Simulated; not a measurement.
# Charge state +1 of O_i (6-fold void) in ZrO2 (P2_1/c)

Aim: the structure, spin and electronic states of O_i (6-fold void) in ZrO2 (P2_1/c) with charge +1. The model is a cell of 96 host atoms with 1 O put in.

Main program and level: unnamed code; plane-wave PAW DFT, r2SCAN; relaxation and single points of a defect supercell at fixed charge in a uniform background.

### 1. The starting structure

The cell holds 97 atoms: 32 Zr and 65 O. Cell: a = 10.304 Å, b = 10.454 Å, c = 10.658 Å, α = 90.0°, β = 99.4°, γ = 90.0°. It derives from ZrO2 (space group P2_1/c). Nearest the centre at fractional (0.042, 0.491, 0.255): O97 at 0.00 Å, Zr28 at 2.04 Å, O59 at 2.04 Å, O30 at 2.04 Å, O29 at 2.04 Å, O60 at 2.07 Å, O8 at 2.25 Å, Zr49 at 2.57 Å. The cell carries charge +1.

The host's dielectric constants go in as inputs: principal values (4.99, 5.46, 5.48) for the electrons alone, principal values (17.55, 22.75, 24.92) with the ions, computed on the host (DFPT, PBEsol, on the r2SCAN cell), and a cell off the functional's own equilibrium shifts the ionic part.

The cell's shortest repeat is 10.3 Å.

The total moment is held at 1 μB.

### 2. Geometry, r2SCAN

Each atom starts 0.05 Å or so off its site in a random direction. Forces are taken at one point at (¼, ¼, ¼). The cell holds 1 electron fewer than the neutral one, with a uniform background that keeps it neutral on the whole. The electron count is odd, so at least one spin is unpaired; this run locks the moment at 1 μB.

qp1_M1.relax/input.yaml

```yaml
crystal:
  lattice:
    - [5.15224347, 0.0, 0.0017641]
    - [0.0, 5.22701853, 0.0]
    - [-0.87177069, 0.0, 5.25741767]
  atoms:
    - { symbol: Zr, position: [0.72385629, 0.95788826, 0.79024022] }
    - { symbol: Zr, position: [0.72385629, 0.54211174, 0.29024022] }
    - { symbol: Zr, position: [0.27614371, 0.45788826, 0.70975978] }
    - { symbol: Zr, position: [0.27614371, 0.04211174, 0.20975978] }
    - { symbol: O, position: [0.06920478, 0.16631111, 0.84402482] }
    - { symbol: O, position: [0.06920478, 0.33368889, 0.34402482] }
    - { symbol: O, position: [0.55039683, 0.25737203, 0.02209313] }
    - { symbol: O, position: [0.44960317, 0.75737203, 0.47790687] }
    - { symbol: O, position: [0.55039683, 0.24262797, 0.52209313] }
    - { symbol: O, position: [0.44960317, 0.74262797, 0.97790687] }
    - { symbol: O, position: [0.93079522, 0.66631111, 0.65597518] }
    - { symbol: O, position: [0.93079522, 0.83368889, 0.15597518] }
  supercell: [2, 2, 2]
  defects:
    - { interstitial: { symbol: O, position: [0.042245, 0.490765, 0.254874] } }
total_charge: 1
basis:
  ecutwfc: 500
  xc_grid: 2
hamiltonian:
  xc: r2scan
  pseudopotentials: { kind: paw, paw: { folder: soft_1 } }
kpoints:
  mp_grid: { grid: [1, 1, 1], shift: [0.25, 0.25, 0.25] }
magnetization:
  spin_polarized: true
  initial_magnetization: 1
  spin_locking: { lock_magnetization: hard }
scf:
  occupations: { method: fixed }
  max_iter: 60
output:
  forces: true
  charged_corrections:
    epsilon: [[5.41, 0.0, 0.17], [0.0, 5.46, 0.0], [0.17, 0.0, 5.06]]
    static_epsilon: [[24.57, 0.0, 1.56], [0.0, 22.75, 0.0], [1.56, 0.0, 17.9]]
relax:
  f_tol: 0.02
  max_steps: 80
  random_displacement: { amplitude: 0.05, seed: 2532 }
checkpoint:
  write: "../qp1_M1.relax.run"
  compress: false
  write_wavefunctions: true
  write_every: 100000
```

Run with:

```console
> dft run input.yaml --threads 32 --pin off --max-ram 56524MiB --backend cuda --events-out ev --progress --plain --runs-dir out --max-vram 78GiB
```

The log of the run:

```text
[... repeated set-up lines and file paths are left out, and long positions are rounded to six places ...]
Warning: This run holds its total moment fixed (magnetization.spin_locking.lock_magnetization: hard) and mixes its density by anderson or broyden (scf.mixing.algorithm, typed or taken by auto). Slabs  [...]
Engine: dft, aarch64-unknown-linux-gnu
[...]
Pseudopotential: Zr, paw, valence charge 12, recommended cutoff 500 eV (meta_gga), soft_1/Zr.paw
Pseudopotential: O, paw, valence charge 6, recommended cutoff 500 eV (meta_gga), soft_1/O.paw
Functional definition: r2SCAN
[...]
Crystal: 97 atoms, lattice volume = 1132.759 Å³
Basis set: ecut = 500 eV, 28759 PW (Γ), exchange–correlation on 160×160×160 points (8 copies of the dense FFT grid, shifted against one another)
Bands: 484, of which v1, the nominal top of the filled ones, is band 387 counted from 1 (386 counted from 0)
[...]
SCF 6 converged in 8 iterations: F = -171398.644279 eV  dr2 = 3.85e-6
[...]
relax step   7: F+E_penalty+E_count = -171398.99780833 eV  Δ(F+E_penalty+E_count) = -3.535e-1 eV  max|allowed force component| = 1.176e0 eV/Å  Δτ_max = 0.1945 Å  (9 SCF iters, dr2 threshold 1.00e-4 eV [...]
[... the SCF cycles and remarks between the steps are left out from here to the last step ...]
relax step  10: F+E_penalty+E_count = -171399.35117134 eV  Δ(F+E_penalty+E_count) = -9.324e-2 eV  max|allowed force component| = 1.651e-1 eV/Å  Δτ_max = 0.1000 Å  (7 SCF iters, dr2 threshold 1.00e-4 e [...]
[...]
SCF 12 converged in 11 iterations: F = -171399.363769 eV  dr2 = 5.77e-8
[...]
relax step  13: F+E_penalty+E_count = -171399.34928445 eV  Δ(F+E_penalty+E_count) = +1.448e-2 eV  max|allowed force component| = 3.693e-1 eV/Å  Δτ_max = 0.0695 Å  (11 SCF iters, rejected (line search) [...]
[...]
SCF 15 converged in 9 iterations: F = -171399.366489 eV  dr2 = 1.99e-8
[...]
SCF converged after 2 iterations
[...]
```

It took 26 s on 1 × NVIDIA GB200 with 32 threads of Arm Neoverse V2, shared host; peak memory 3.1 GiB.

The steps of the relaxation:

```tsv
step	energy less that of the first step (eV)	largest force component (eV/Å)
1	0.0000	3.1662
2	-2.3924	1.6747
3	-3.0719	0.8471
4	-3.2331	0.3248
5	-3.2802	0.3154
6	-3.3460	0.8029
7	-3.6995	1.1761
8	-3.1381	7.4028
9	-3.9596	0.6812
10	-4.0529	0.1651
11	-4.0124	0.4565
12	-4.0655	0.0657
13	-4.0510	0.3693
14	-4.0670	0.0401
15	-4.0682	0.0137
```

Relaxation steps 8, 11, 13 were tried and not accepted.

The atoms that moved most (Å, from the sites as typed, ahead of the random displacement):

```tsv
atom	dx	dy	dz	length
O97	-0.346	0.521	-0.343	0.713
O60	0.134	-0.213	-0.159	0.298
O29	-0.063	0.171	0.135	0.227
Zr74	-0.175	0.091	-0.012	0.198
Zr28	0.119	-0.137	-0.068	0.194
O30	-0.136	-0.071	-0.005	0.154
Zr27	0.041	0.074	0.090	0.124
O84	0.015	-0.107	-0.034	0.114
```

The largest force component ends at 0.0137 eV/Å, within the tolerance of 0.02 eV/Å. The energy fell by 4.07 eV, counted from the randomly displaced start.

Neighbours of O97 at the end:

```tsv
atom	distance (Å)
O30	1.386
Zr28	2.179
O60	2.253
O29	2.321
O59	2.496
Zr49	2.558
O81	2.663
Zr27	2.797
O33	2.801
```

Among the atoms that came to bonding distance: O30–O97 1.39 Å (from 2.04).

### 3. Levels and charges at this geometry

Defect states can disperse in a cell of this size, so the energy is taken again at a 2×2×2 shifted mesh, on the relaxed structure. This run also reports how far each state near the gap is spread, and the spin density at the nuclei.

The sampling is now a 2×2×2 shifted mesh.

qp1_M1.point/input.yaml

```yaml
crystal:
  checkpoint: "../qp1_M1.relax.run"
  host: checkpoint
total_charge: 1
basis:
  ecutwfc: 500
  xc_grid: 2
hamiltonian:
  xc: r2scan
  pseudopotentials: { kind: paw, paw: { folder: soft_1 } }
kpoints:
  mp_grid: { grid: [2, 2, 2], shift: [0.5, 0.5, 0.5] }
magnetization:
  spin_polarized: true
  initial_magnetization: 1
  spin_locking: { lock_magnetization: hard }
scf:
  occupations: { method: fermi_dirac, width: 0.01 }
  max_iter: 60
output:
  forces: true
  eigenvalues: true
  charged_corrections:
    epsilon: [[5.41, 0.0, 0.17], [0.0, 5.46, 0.0], [0.17, 0.0, 5.06]]
    static_epsilon: [[24.57, 0.0, 1.56], [0.0, 22.75, 0.0], [1.56, 0.0, 17.9]]
    defect_position: [0.042245, 0.490765, 0.254874]
  eigenstates: { localisation: true }
  populations: true
  efg: {}
checkpoint:
  read: "../qp1_M1.relax.run"
  write: "../qp1_M1.point.run"
  compress: false
  write_wavefunctions: false
  write_every: 100000
```

The log of the run:

```text
[...]
crystal.checkpoint: the structure is that of <dir>, a `relax` run, at its step 15: its result, under r2scan at a charge of 1 e; 97 atoms read, 0 with a starting moment; crystal.structure_sha256 for th [...]
Zr: output.efg is read without spin–orbit coupling, which moves field gradients at and beside such atoms by some per cent and up to a factor of two; PAW files take it under magnetization.noncollinear  [...]
[...]
Crystal: 97 atoms, lattice volume = 1132.759 Å³
Basis set: ecut = 500 eV, 28759 PW (Γ), exchange–correlation on 160×160×160 points (8 copies of the dense FFT grid, shifted against one another)
[...]
k-points: 4 of 8 (time reversal used)
[...]
SCF iter   1: F=—  HF=-171399.354590 eV  |F-HF|=—  |Δ(HF+E_count)|=         —  Δρ=6.78e-5 (↑2.10e-5 ↓6.78e-5)  dr2=6.72e-5  dr2_τ=1.22e-6  dr2_m=1.08e-5  M=1.000 μB ∫|m|=1.194 μB  β_m=1.20  ethr=4.96e [...]
[...]
SCF 1 converged in 6 iterations: F = -171399.355153 eV  dr2 = 5.88e-8
[...]
SCF converged after 6 iterations
[...]
--- Löwdin populations: 97 sites ---
[...]
spilling = 0.004117 (of n_electrons = 773.000000)
[...]
```

The job ended after 11 s (1 × NVIDIA GB200 with 32 threads; peak memory 4 GiB; 2.9 min of CPU time).

Under r2SCAN at a 2×2×2 shifted mesh the largest force component on this structure is 0.02 eV/Å.

States next to the filling edge at the first k-point, on the run's own zero (eigenstates.tsv). The participation number counts the atoms that a state is spread over, of 97; bands count from 0.

```tsv
spin	band	energy (eV)	occupation	participation	largest share on	share
down	380	9.677	1.00	56.3	O24	0.04
down	381	9.723	1.00	39.2	O71	0.06
down	382	9.762	1.00	55.5	O47	0.03
down	383	9.804	1.00	42.6	O95	0.05
down	384	9.993	1.00	33.4	O83	0.06
down	385	10.012	1.00	34.8	O24	0.05
down	386	11.369	0.00	4.0	O97	0.43
down	387	14.409	0.00	54.0	Zr74	0.06
down	388	14.495	0.00	55.7	Zr74	0.05
down	389	14.549	0.00	53.9	Zr28	0.05
down	390	14.687	0.00	49.9	Zr27	0.05
up	381	9.689	1.00	41.5	O72	0.06
up	382	9.750	1.00	57.1	O95	0.05
up	383	9.776	1.00	37.6	O11	0.05
up	384	9.892	1.00	21.1	O83	0.10
up	385	10.005	1.00	19.9	O24	0.07
up	386	10.077	1.00	15.1	O60	0.13
up	387	14.402	0.00	50.5	Zr74	0.07
up	388	14.489	0.00	55.1	Zr74	0.05
up	389	14.546	0.00	53.2	Zr28	0.05
up	390	14.675	0.00	48.5	Zr27	0.05
up	391	14.738	0.00	52.1	Zr3	0.04
```

Under r2SCAN at the first k-point of a 2×2×2 shifted mesh, the highest filled state is spin up, spread over 15 of 97 atoms, and the lowest empty one, 1.29 eV above it, is spin down, spread over 4 of 97 atoms.

The largest moments in the atoms' spheres: O97 0.36, O60 0.20, O29 0.12, O30 0.10, O71 0.02, O41 0.01 μB.

Isotropic hyperfine couplings from the contact spin densities (Fermi contact term with core polarisation, no dipolar part), the largest:

```tsv
atom	isotope	distance from the centre (Å)	contact spin density (e/Å³)	A (MHz)
O97	17O	0.71	0.606	-54.5
O60	17O	2.27	0.352	-31.6
O29	17O	2.25	0.257	-23.1
O30	17O	1.98	0.235	-21.1
Zr28	91Zr	2.15	-0.162	10.0
Zr27	91Zr	2.93	0.0948	-5.9
Zr50	91Zr	3.09	-0.0637	3.9
O71	17O	4.83	0.0413	-3.7
Zr49	91Zr	2.52	-0.0569	3.5
Zr61	91Zr	4.00	-0.0526	3.3
```

From the caveats of place-levels on the r2SCAN run of this state at a 2×2×2 shifted mesh, each cut to its opening words:

- charge +1 (1 μB): flagged: stability check not made

### 4. Outcome

* charge: +1
* total moment: 1.00 μB, locked in the input
* energy gained in the first finished relaxation of this state as set up: 4.07 eV, from the start as set up
* largest displacement from the places given at the start: 0.71 Å
* neighbours of O97: O 1.39, Zr 2.18, O 2.25, O 2.32, O 2.50, Zr 2.56 Å
* correction by place-levels, image charge and alignment (r2SCAN): 0.16 eV
* highest filled state at the first k-point: spin up, spread over 15 of 97 atoms
* lowest empty state at the first k-point: 1.29 eV above it, spin down, spread over 4 of 97 atoms
* largest moment in an atom's sphere: 0.36 μB on O97
* largest contact hyperfine coupling: -54 MHz (17O, O97)

At charge +1 the cell relaxes by 4.07 eV from its start (a figure that depends in part on that start) in its first finished relaxation; after the last one (r2SCAN) atoms stand up to 0.71 Å from the places given at the start; at the first k-point the highest filled state is spread over 15 of 97 atoms and the lowest empty one lies 1.29 eV above it. place-levels (r2SCAN) holds charge +1 at 1 μB, and puts (+1/0) at 0.37 eV above the valence top, with a gap of 4.16 eV. The energy fell by 4.068 eV from the randomly displaced start; against the sites as typed, O97 ends farthest off, by 0.71 Å. O97 ends 0.71 Å from where it was put, so the defect's name tells the start alone. Against a neutral run at the same places, place-levels reads the difference in charge as narrow (1.17 Å where it is widest against the cell, wide from 1.82 Å); the carrier so read can be that of either run. Limits: r2SCAN makes the gap too small and tends to spread out bound carriers.

[Logs are printed without paths, hosts, clocks, repeated set-up lines and the standing remarks that a program may print on its own settings, such as how far it seeks lower states.]

[Hosts, paths, dates, database ids (printed as entryN), source tags and the programs' standing remarks are cut or masked in the printed files.]

[A defect's name tells the site on which it was built; relaxed atoms can leave that site.]

[For some hosts the program warned that the k-mesh of the response run may be too coarse for force constants and the static dielectric constant; such warnings are not shown here.]
